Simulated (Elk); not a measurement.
## RbBr: what the settings do to the optical spectrum

Settings are changed, step by step, from a base run on RbBr. The cell comes from an older database entry, whose edges can differ from later determinations, mostly by under a per cent.

Main program and level: Elk 11.2.3 (patched build); DFT, LDA, all-electron APW+lo, Dirac cores, scalar-relativistic bands, independent-particle optical response without local fields.

The database entry behind the starting cell differs from later determinations by our own check (about 0.5 % short), so it need not match the best structure at ambient conditions.

### 1. Set-up

It takes space group Fm-3m (No. 225, cubic). Conventional cell: a = 6.854 Å, b = 6.854 Å, c = 6.854 Å, α = 90.00°, β = 90.00°, γ = 90.00°. Nearest to Rb lie 6 Br at 3.43 Å. Nearest to Br lie 6 Rb at 3.43 Å. Farther neighbours and most contacts between anions are not listed.

### 2. Ground state

The self-consistent density comes first; it also tells whether there is a gap, which decides the occupations and the need for a Drude term.

This step: DFT, LDA, all-electron APW+lo, Dirac cores, scalar-relativistic bands, ground state (Elk 11.2.3 (patched build)).

The input, elk.in:

```
tasks
  0
  120

xctype
  3

nempty
  12

lorbcnd
  .true.

rgkmax
  7.0

swidth
  0.0018375

maxscl
  100

epsengy
  1e-05

sppath
  './'

avec
  0.000000000000 6.476091429093 6.476091429093
  6.476091429093 0.000000000000 6.476091429093
  6.476091429093 6.476091429093 0.000000000000

atoms
  2
  'Rb.in'
  1
  0.000000000000 0.000000000000 0.000000000000   0.000 0.000 0.000
  'Br.in'
  1
  0.500000000000 0.500000000000 0.500000000000   0.000 0.000 0.000

ngridk
  8 8 8
```

The run is started by

```bash
$ OMP_NUM_THREADS=4 elk
```

Numbers of over 12 decimals in the logs are rounded to 6 here.

The log of the run:

```text
┌─────────────────────────┐
│ Elk code version 11.2.3 │
└─────────────────────────┘

All units are atomic (Hartree, Bohr, etc.)

┌─────────────────────────────────────────────────┐
│ Ground-state run starting from atomic densities │
└─────────────────────────────────────────────────┘

Lattice vectors :
   0.000000000       6.476091429       6.476091429
   6.476091429       0.000000000       6.476091429
   6.476091429       6.476091429       0.000000000

Reciprocal lattice vectors :
 -0.4851062849      0.4851062849      0.4851062849
[...]
Charges :
 core                        :    46.00000000
 valence                     :    26.00000000
 interstitial                :    3.114519484
 muffin-tins (core leakage)
  species : 1 (Rb)
   atom 1                    :    35.38837165     (  0.8755278563E-04)
  species : 2 (Br)
   atom 1                    :    33.49710886     (  0.1717754388E-04)
 total in muffin-tins        :    68.88548052
 total calculated charge     :    71.99990673
 total charge                :    72.00000000
 error                       :   0.9327211833E-04

┌──────────────────────────────┐
│ Self-consistent loop stopped │
└──────────────────────────────┘

Wrote STATE.OUT
[key lines of the parts left out:]
total energy                :     -5581.4298767228
```

It took 6.9 s on 4 threads of Arm Neoverse V1, shared host; peak memory 0.08 GiB; 21 s of CPU time.

Read-outs, printed or worked out from the files:

* total energy: -5581 Ha
* Fermi energy: 0.4266 eV
* DOS at the Fermi level: 2.00e-9 states/eV/cell
* gap on the k-mesh: 3.951 eV
* direct gap on the mesh: 3.951 eV

There is a gap, 3.95 eV on this mesh (points off the mesh can give less), so no carriers' term is needed.

### 3. Independent particles

The spectrum is a sum over vertical transitions between filled and empty bands at the fixed density, so many empty bands are needed.

This step: DFT, LDA, all-electron APW+lo, Dirac cores, scalar-relativistic bands, independent-particle optical response without local fields (Elk 11.2.3 (patched build)).

elk.in, as its differences from that of step 2:

```diff
@@ -1,4 +1,6 @@
 tasks
-  0
-  120
+  121
+
+optcomp
+  1 1
 
@@ -17,9 +19,7 @@
 swidth
-  0.0018375
+  0.0055124
 
-maxscl
-  100
-
-epsengy
-  1e-05
+wplot
+  400 100 0
+  0.0 0.58799
```

The run is started by

```bash
$ OMP_NUM_THREADS=4 elk
```

The log of the run:

```text
┌─────────────────────────────────┐
│ Elk code version 11.2.3 started │
└─────────────────────────────────┘

┌────────────────────┐
│ Current task : 121 │
└────────────────────┘

Info(dielectric):
 dielectric tensor written to EPSILON_ij.OUT
 optical conductivity written to SIGMA_ij.OUT
 for components
  i = 1, j = 1

┌──────────────────┐
│ Elk code stopped │
└──────────────────┘
```

Wall time 0.81 s (4 threads); peak memory 0.04 GiB.

Numbers from this step:

| Item | Value |
| --- | --- |
| electronic dielectric constant ε∞, mean over x, y and z (by symmetry where fewer were run) | 2.900 |
| main peak of Im epsilon, first axis | 9.084 eV |

Values under the direct gap are tails of Lorentzian lines. The Im ε, E ∥ x by photon energy; read off at these points:

| photon energy (eV) | Im ε, E ∥ x |
| --- | --- |
| 0.00 | 0 |
| 0.50 | 0.00462 |
| 1.00 | 0.00958 |
| 1.50 | 0.0154 |
| 2.00 | 0.0226 |
| 2.50 | 0.0327 |
| 3.00 | 0.0489 |
| 3.50 | 0.0844 |
| 4.00 | 0.251 |
| 4.50 | 0.834 |
| 5.00 | 0.940 |
| 5.50 | 1.32 |
| 6.00 | 2.86 |
| 6.50 | 3.20 |
| 6.88 | 3.93 |
| 7.00 | 3.78 |
| 7.50 | 2.44 |
| 8.00 | 1.76 |
| 8.50 | 2.94 |
| 9.00 | 4.28 |
| 9.08 | 4.46 |
| 9.50 | 3.07 |
| 10.00 | 2.03 |
| 10.50 | 1.31 |
| 11.00 | 0.799 |
| 11.50 | 1.03 |
| 12.00 | 0.871 |
| 12.50 | 0.821 |
| 13.00 | 0.581 |
| 13.50 | 0.697 |
| 14.00 | 1.49 |
| 14.50 | 2.29 |
| 15.00 | 1.87 |
| 15.50 | 1.49 |

### 4. RPA with local fields

Local fields let the induced charge screen the field inside the cell, which as a rule lowers ε, most along directions where the density is uneven.

This step: DFT, LDA, all-electron APW+lo, Dirac cores, scalar-relativistic bands, RPA, optical limit (Elk 11.2.3 (patched build)).

elk.in, as its differences from that of step 3:

```diff
@@ -1,3 +1,9 @@
 tasks
-  121
+  320
+
+fxctype
+  1
+
+gmaxrf
+  2.0
```

The run is started by

```bash
$ OMP_NUM_THREADS=4 elk
```

The log of the run:

```text
┌─────────────────────────────────┐
│ Elk code version 11.2.3 started │
└─────────────────────────────────┘

┌────────────────────┐
│ Current task : 320 │
└────────────────────┘

Info(tddftlr):
 Dielectric tensor written to EPSILON_TDDFT_ij.OUT
 Inverse written to EPSINV_TDDFT_ij.OUT
 Macroscopic part written to EPSM_TDDFT_ij.OUT
 for components
  i = 1, j = 1

 Faraday angle parameters Δδ and Δβ written to FARADAY.OUT
 MOKE Kerr angle written to KERR_TDDFT.OUT
 Magnetic linear dichroism (MLD) spectrum written to MLD.OUT

 Note that the q-vector is zero and therefore the head of the
 tensor is a 3 × 3 matrix and the wings are 3 × ngrf matrices

┌──────────────────┐
│ Elk code stopped │
└──────────────────┘
```

Elapsed: 2.7 min, on 4 threads; peak memory 0.18 GiB.

Read-outs, printed or worked out from the files:

```
electronic dielectric constant ε∞, mean over x, y and z (by symmetry where fewer were run) : 2.448
main peak of Im epsilon, first axis                                                        : 7.002 eV
```

The runs together. Im ε against photon energy; read off at these points:

| photon energy (eV) | base run | RPA with local fields |
| --- | --- | --- |
| 0.00 | 0 | - |
| 0.50 | 0.00462 | 0.00334 |
| 1.00 | 0.00958 | 0.00694 |
| 1.50 | 0.0154 | 0.0111 |
| 2.00 | 0.0226 | 0.0165 |
| 2.50 | 0.0327 | 0.0240 |
| 3.00 | 0.0489 | 0.0363 |
| 3.50 | 0.0844 | 0.0647 |
| 4.00 | 0.251 | 0.208 |
| 4.50 | 0.834 | 0.716 |
| 5.00 | 0.940 | 0.734 |
| 5.50 | 1.32 | 0.953 |
| 6.00 | 2.86 | 1.81 |
| 6.50 | 3.20 | 1.91 |
| 6.88 | 3.93 | 2.75 |
| 7.00 | 3.78 | 2.89 |
| 7.50 | 2.44 | 1.81 |
| 8.00 | 1.76 | 1.04 |
| 8.50 | 2.94 | 1.53 |
| 9.00 | 4.28 | 2.10 |
| 9.08 | 4.46 | 2.42 |
| 9.20 | 3.94 | 2.79 |
| 9.50 | 3.07 | 2.43 |
| 10.00 | 2.03 | 2.34 |
| 10.50 | 1.31 | 1.85 |
| 11.00 | 0.799 | 1.06 |
| 11.50 | 1.03 | 1.09 |
| 12.00 | 0.871 | 0.770 |
| 12.50 | 0.821 | 0.776 |
| 13.00 | 0.581 | 0.446 |
| 13.50 | 0.697 | 0.454 |
| 14.00 | 1.49 | 0.476 |
| 14.50 | 2.29 | 0.719 |
| 15.00 | 1.87 | 1.01 |
| 15.50 | 1.49 | 1.06 |

ε∞ goes from 2.90 to 2.45 and the main peak, at 9.08 eV before, now lies at 7.00 eV (another peak of like height takes the lead), at 22 times the base run's time with the bands' step included (this step alone took 2.7 min, against 0.81 s).

### 5. Bootstrap kernel

The bootstrap kernel takes its long-range strength from the dielectric function itself, with no typed parameter.

This step: DFT, LDA, all-electron APW+lo, Dirac cores, scalar-relativistic bands, linear-response TDDFT with the bootstrap kernel, optical limit (Elk 11.2.3 (patched build)).

elk.in, as its differences from that of step 4:

```diff
@@ -4,3 +4,3 @@
 fxctype
-  1
+  210
```

The run is started by

```bash
$ OMP_NUM_THREADS=4 elk
```

The log of the run:

```text
┌─────────────────────────────────┐
│ Elk code version 11.2.3 started │
└─────────────────────────────────┘

┌────────────────────┐
│ Current task : 320 │
└────────────────────┘
Info(tddftlr): done 10 bootstrap iterations
 head of matrix v⁻¹⸍² f_xc v⁻¹⸍² :   0.2471948293
  multiplied by -4π gives α :   -3.106341839

Info(tddftlr):
 Dielectric tensor written to EPSILON_TDDFT_ij.OUT
 Inverse written to EPSINV_TDDFT_ij.OUT
 Macroscopic part written to EPSM_TDDFT_ij.OUT
 for components
  i = 1, j = 1

 Faraday angle parameters Δδ and Δβ written to FARADAY.OUT
 MOKE Kerr angle written to KERR_TDDFT.OUT
 Magnetic linear dichroism (MLD) spectrum written to MLD.OUT

 Note that the q-vector is zero and therefore the head of the
 tensor is a 3 × 3 matrix and the wings are 3 × ngrf matrices

┌──────────────────┐
│ Elk code stopped │
└──────────────────┘
```

It took 2.7 min on 4 threads; peak memory 0.18 GiB.

This step gave:

| Quantity | Value |
| --- | --- |
| electronic dielectric constant ε∞, mean over x, y and z (by symmetry where fewer were run) | 2.836 |
| main peak of Im epsilon, first axis | 5.932 eV |

The Im ε has structure finer than the step of the table below, so its rows give means over 0.5 eV, whole bins alone (the curve runs from 0.0400 to 16.0 eV). Peaks (eV: height): RPA with local fields 7.00: 2.89, 9.20: 2.79; bootstrap kernel 4.44: 1.63, 5.20: 2.42, 5.92: 3.71, 6.68: 3.64, 9.12: 3.28, 15.24: 1.42.

The runs together. Table of Im ε by photon energy; means over each step:

| photon energy (eV) | RPA with local fields | bootstrap kernel |
| --- | --- | --- |
| 0.5 | 0.00335 | 0.00542 |
| 1.0 | 0.00697 | 0.0113 |
| 1.5 | 0.0112 | 0.0185 |
| 2.0 | 0.0166 | 0.0279 |
| 2.5 | 0.0242 | 0.0419 |
| 3.0 | 0.0369 | 0.0668 |
| 3.5 | 0.0688 | 0.135 |
| 4.0 | 0.208 | 0.464 |
| 4.5 | 0.577 | 1.25 |
| 5.0 | 0.746 | 1.74 |
| 5.5 | 0.979 | 2.09 |
| 6.0 | 1.65 | 3.37 |
| 6.5 | 2.03 | 3.34 |
| 7.0 | 2.68 | 2.91 |
| 7.5 | 1.76 | 1.71 |
| 8.0 | 1.12 | 1.36 |
| 8.5 | 1.50 | 2.06 |
| 9.0 | 2.16 | 2.84 |
| 9.5 | 2.48 | 2.37 |
| 10.0 | 2.26 | 1.83 |
| 10.5 | 1.73 | 1.33 |
| 11.0 | 1.15 | 0.877 |
| 11.5 | 1.03 | 0.844 |
| 12.0 | 0.803 | 0.698 |
| 12.5 | 0.752 | 0.676 |
| 13.0 | 0.498 | 0.471 |
| 13.5 | 0.435 | 0.437 |
| 14.0 | 0.467 | 0.546 |
| 14.5 | 0.710 | 0.895 |
| 15.0 | 1.01 | 1.28 |
| 15.5 | 1.11 | 1.30 |

Against “RPA with local fields”: ε∞ goes from 2.45 to 2.84 and the main peak, at 7.00 eV before, now lies at 5.93 eV, at about the same cost with the bands' step included (this step alone took 2.7 min, against 2.7 min).

### 6. Ground state with PBE

The potential changes, so the ground state is converged anew from the last density.

This step: DFT, PBE, all-electron APW+lo, Dirac cores, scalar-relativistic bands, ground state (Elk 11.2.3 (patched build)).

elk.in, as its differences from that of step 5:

```diff
@@ -1,15 +1,7 @@
 tasks
-  320
-
-fxctype
-  210
-
-gmaxrf
-  2.0
-
-optcomp
-  1 1
+  1
+  120
 
 xctype
-  3
+  20
 
@@ -25,7 +17,9 @@
 swidth
-  0.0055124
+  0.0018375
 
-wplot
-  400 100 0
-  0.0 0.58799
+maxscl
+  100
+
+epsengy
+  1e-05
```

The run is started by

```bash
$ OMP_NUM_THREADS=4 elk
```

The log of the run:

```text
r-nuclear             :     -568.07182829457
 electron-nuclear            :     -12376.410712792
 Hartree                     :      1819.2981615850
 Madelung                    :     -6752.2955060076
 xc potential                :     -248.74798597680
 exchange                    :     -189.55701027102
 correlation                 :     -3.532404
 electron entropic           :    -0.43628937620910E-11
 total energy                :     -5586.3652137131

Density of states at Fermi energy :   0.5442165202E-07
 (states/Hartree/unit cell)

[...]
Charges :
 core                        :    46.00000000
 valence                     :    26.00000000
 interstitial                :    3.071903964
 muffin-tins (core leakage)
  species : 1 (Rb)
   atom 1                    :    35.40335912     (  0.9265841498E-04)
  species : 2 (Br)
   atom 1                    :    33.52473692     (  0.2297307193E-04)
 total in muffin-tins        :    68.92809604
 total calculated charge     :    71.99989577
 total charge                :    72.00000000
 error                       :   0.1042256743E-03

┌──────────────────────────────┐
│ Self-consistent loop stopped │
└──────────────────────────────┘

Wrote STATE.OUT
[key lines of the parts left out:]
total energy                :     -5588.2556677158
```

Wall time 8.2 s (4 threads); peak memory 0.1 GiB; 24 s of CPU time.

Numbers from this step:

```
total energy           : -5588 Ha
Fermi energy           : 0.7101 eV
gap on the k-mesh      : 4.381 eV
direct gap on the mesh : 4.381 eV
```

With PBE the gap on the mesh is 4.38 eV, against 3.95 eV in the first ground state.

### 7. Functional PBE

The cell stays as it is, so only the potential changes with the functional.

This step: DFT, PBE, all-electron APW+lo, Dirac cores, scalar-relativistic bands, independent-particle optical response without local fields (Elk 11.2.3 (patched build)).

elk.in, as its differences from that of step 6:

```diff
@@ -1,4 +1,6 @@
 tasks
-  1
-  120
+  121
+
+optcomp
+  1 1
 
@@ -17,9 +19,7 @@
 swidth
-  0.0018375
+  0.0055124
 
-maxscl
-  100
-
-epsengy
-  1e-05
+wplot
+  400 100 0
+  0.0 0.58799
```

The run is started by

```bash
$ OMP_NUM_THREADS=4 elk
```

The log of the run:

```text
┌─────────────────────────────────┐
│ Elk code version 11.2.3 started │
└─────────────────────────────────┘

Info(readinput): the functional depends on the density's gradient
 muffin-tin radial points multiplied by    2.00000
 (not where nrmtscf is given)

┌────────────────────┐
│ Current task : 121 │
└────────────────────┘

Info(dielectric):
 dielectric tensor written to EPSILON_ij.OUT
 optical conductivity written to SIGMA_ij.OUT
 for components
  i = 1, j = 1

┌──────────────────┐
│ Elk code stopped │
└──────────────────┘
```

The job ended after 0.89 s (4 threads; peak memory 0.04 GiB).

Read-outs, printed or worked out from the files:

- electronic dielectric constant ε∞, mean over x, y and z (by symmetry where fewer were run): 2.768
- main peak of Im epsilon, first axis: 9.279 eV

The Im ε has structure finer than the step of the table below, so its rows give means over 0.5 eV, whole bins alone (the curve runs from 0 to 16.0 eV). Peaks (eV: height): base run 6.88: 3.93, 9.08: 4.46, 14.52: 2.30; functional PBE 7.24: 3.84, 9.28: 4.45, 14.64: 2.25.

The runs together. The Im ε by photon energy; means over each step:

| photon energy (eV) | base run | functional PBE |
| --- | --- | --- |
| 0.5 | 0.00463 | 0.00376 |
| 1.0 | 0.00962 | 0.00776 |
| 1.5 | 0.0154 | 0.0123 |
| 2.0 | 0.0227 | 0.0178 |
| 2.5 | 0.0330 | 0.0250 |
| 3.0 | 0.0496 | 0.0353 |
| 3.5 | 0.0891 | 0.0526 |
| 4.0 | 0.253 | 0.0975 |
| 4.5 | 0.686 | 0.293 |
| 5.0 | 0.955 | 0.638 |
| 5.5 | 1.38 | 1.06 |
| 6.0 | 2.60 | 1.56 |
| 6.5 | 3.26 | 2.72 |
| 7.0 | 3.56 | 3.40 |
| 7.5 | 2.28 | 3.02 |
| 8.0 | 1.83 | 1.94 |
| 8.5 | 2.91 | 2.42 |
| 9.0 | 3.96 | 3.38 |
| 9.5 | 3.07 | 3.69 |
| 10.0 | 2.12 | 2.56 |
| 10.5 | 1.37 | 1.63 |
| 11.0 | 0.897 | 0.986 |
| 11.5 | 0.953 | 0.902 |
| 12.0 | 0.876 | 0.899 |
| 12.5 | 0.820 | 0.920 |
| 13.0 | 0.629 | 0.700 |
| 13.5 | 0.698 | 0.696 |
| 14.0 | 1.38 | 1.11 |
| 14.5 | 2.18 | 1.96 |
| 15.0 | 1.95 | 1.87 |
| 15.5 | 1.54 | 1.68 |

ε∞ goes from 2.90 to 2.77 and the main peak goes from 9.08 to 9.28 eV, at about the same cost with the bands' step included (this step alone took 0.89 s, against 0.81 s).

### 8. Ground state with TB-mBJ

This step: DFT, mBJ, all-electron APW+lo, Dirac cores, scalar-relativistic bands, ground state (Elk 11.2.3 (patched build)).

elk.in, as its differences from that of step 7:

```diff
@@ -1,9 +1,10 @@
 tasks
-  121
-
-optcomp
-  1 1
+  1
+  120
 
 xctype
-  20
+  100 208 12
+
+metagga
+  .true.
 
@@ -19,7 +20,9 @@
 swidth
-  0.0055124
+  0.0018375
 
-wplot
-  400 100 0
-  0.0 0.58799
+maxscl
+  100
+
+epsengy
+  1e-05
```

The run is started by

```bash
$ OMP_NUM_THREADS=4 elk
```

The log of the run:

```text
 1820.3046373632
 Madelung                    :     -6757.2553547608
 xc potential                :     -256.11241072721
 exchange                    :      0.000000
 correlation                 :      0.000000
 electron entropic           :    -0.43866006411216E-11
 total energy                :     -5390.5972481805

Density of states at Fermi energy :   0.5442379003E-07
 (states/Hartree/unit cell)

Estimated indirect band gap :   0.1616128009
 from k-point 1 to k-point 1
Estimated direct band gap   :   0.1616128009
 at k-point 1

[...]
valence                     :    26.00000000
 interstitial                :    2.828047186
 muffin-tins (core leakage)
  species : 1 (Rb)
   atom 1                    :    35.48512576     (  0.8685234567E-04)
  species : 2 (Br)
   atom 1                    :    33.68682706     (  0.2123773729E-04)
 total in muffin-tins        :    69.17195281
 total calculated charge     :    71.99990544
 total charge                :    72.00000000
 error                       :   0.9455501556E-04

Tran-Blaha '09 constant c :    1.356921551

┌──────────────────────────────┐
│ Self-consistent loop stopped │
└──────────────────────────────┘

Wrote STATE.OUT
[key lines of the parts left out:]
total energy                :     -5394.6174619920
```

It took 39 s on 4 threads; peak memory 0.2 GiB.

Numbers from this step:

- Fermi energy: 1.368 eV
- gap on the k-mesh: 6.837 eV
- direct gap on the mesh: 6.837 eV

With TB-mBJ the gap on the mesh is 6.84 eV, against 3.95 eV in the first ground state.

### 9. Functional TB-mBJ

The TB-mBJ potential is a meta-GGA potential fitted to gaps; it has no energy functional, so it serves for bands and spectra only.

This step: DFT, mBJ, all-electron APW+lo, Dirac cores, scalar-relativistic bands, independent-particle optical response without local fields (Elk 11.2.3 (patched build)).

elk.in, as its differences from that of step 8:

```diff
@@ -1,4 +1,6 @@
 tasks
-  1
-  120
+  121
+
+optcomp
+  1 1
 
@@ -20,9 +22,7 @@
 swidth
-  0.0018375
+  0.0055124
 
-maxscl
-  100
-
-epsengy
-  1e-05
+wplot
+  400 100 0
+  0.0 0.58799
```

The run is started by

```bash
$ OMP_NUM_THREADS=4 elk
```

The log of the run:

```text
┌─────────────────────────────────┐
│ Elk code version 11.2.3 started │
└─────────────────────────────────┘

Info(readinput): parameters set by metagga option
 lmaxi : 2
 gmaxvr :    16.00000000
 nrmtscf :    3.000000000
 msmgmt : 4
 epspot :    1000000.000
 epsengy :   0.1000000000E-05
 rminall :   0.1000000000E-04

┌────────────────────┐
│ Current task : 121 │
└────────────────────┘

Info(dielectric):
 dielectric tensor written to EPSILON_ij.OUT
 optical conductivity written to SIGMA_ij.OUT
 for components
  i = 1, j = 1

┌──────────────────┐
│ Elk code stopped │
└──────────────────┘
```

It took 1 s on 4 threads; peak memory 0.07 GiB.

Read-outs, printed or worked out from the files:

```
electronic dielectric constant ε∞, mean over x, y and z (by symmetry where fewer were run) : 2.294
main peak of Im epsilon, first axis                                                        : 9.220 eV
```

TB-mBJ gaps from this build of Elk lie 0.1 to 0.25 eV off published all-electron values in test cases.

The runs together. Im ε against photon energy; read off at these points:

| photon energy (eV) | base run | functional TB-mBJ |
| --- | --- | --- |
| 0.00 | 0 | 0 |
| 0.50 | 0.00462 | 0.00159 |
| 1.00 | 0.00958 | 0.00323 |
| 1.50 | 0.0154 | 0.00497 |
| 2.00 | 0.0226 | 0.00689 |
| 2.50 | 0.0327 | 0.00906 |
| 3.00 | 0.0489 | 0.0116 |
| 3.50 | 0.0844 | 0.0147 |
| 4.00 | 0.251 | 0.0185 |
| 4.50 | 0.834 | 0.0236 |
| 5.00 | 0.940 | 0.0306 |
| 5.50 | 1.32 | 0.0409 |
| 6.00 | 2.86 | 0.0583 |
| 6.50 | 3.20 | 0.0973 |
| 6.88 | 3.93 | 0.202 |
| 7.00 | 3.78 | 0.261 |
| 7.50 | 2.44 | 0.525 |
| 8.00 | 1.76 | 1.43 |
| 8.50 | 2.94 | 2.36 |
| 9.00 | 4.28 | 2.76 |
| 9.08 | 4.46 | 3.21 |
| 9.20 | 3.94 | 3.80 |
| 9.50 | 3.07 | 2.88 |
| 10.00 | 2.03 | 3.03 |
| 10.28 | 1.75 | 3.70 |
| 10.50 | 1.31 | 3.64 |
| 11.00 | 0.799 | 2.73 |
| 11.50 | 1.03 | 2.01 |
| 12.00 | 0.871 | 0.967 |
| 12.50 | 0.821 | 0.978 |
| 13.00 | 0.581 | 0.916 |
| 13.50 | 0.697 | 1.29 |
| 14.00 | 1.49 | 1.09 |
| 14.50 | 2.29 | 1.37 |
| 15.00 | 1.87 | 1.41 |
| 15.50 | 1.49 | 1.18 |

ε∞ goes from 2.90 to 2.29 and the main peak goes from 9.08 to 9.22 eV, at 5.2 times the base run's time with the bands' step included (this step alone took 1 s, against 0.81 s).

[end of part 1 of 2]

[Machine, clock and banner lines and Python warnings are left out of the logs.]

[Logs are printed without paths, hosts, clocks, repeated set-up lines and the standing remarks that a program may print on its own settings, such as how far it seeks lower states.]

[Hosts, paths, dates, database ids (printed as entryN), source tags and the programs' standing remarks are cut or masked in the printed files.]
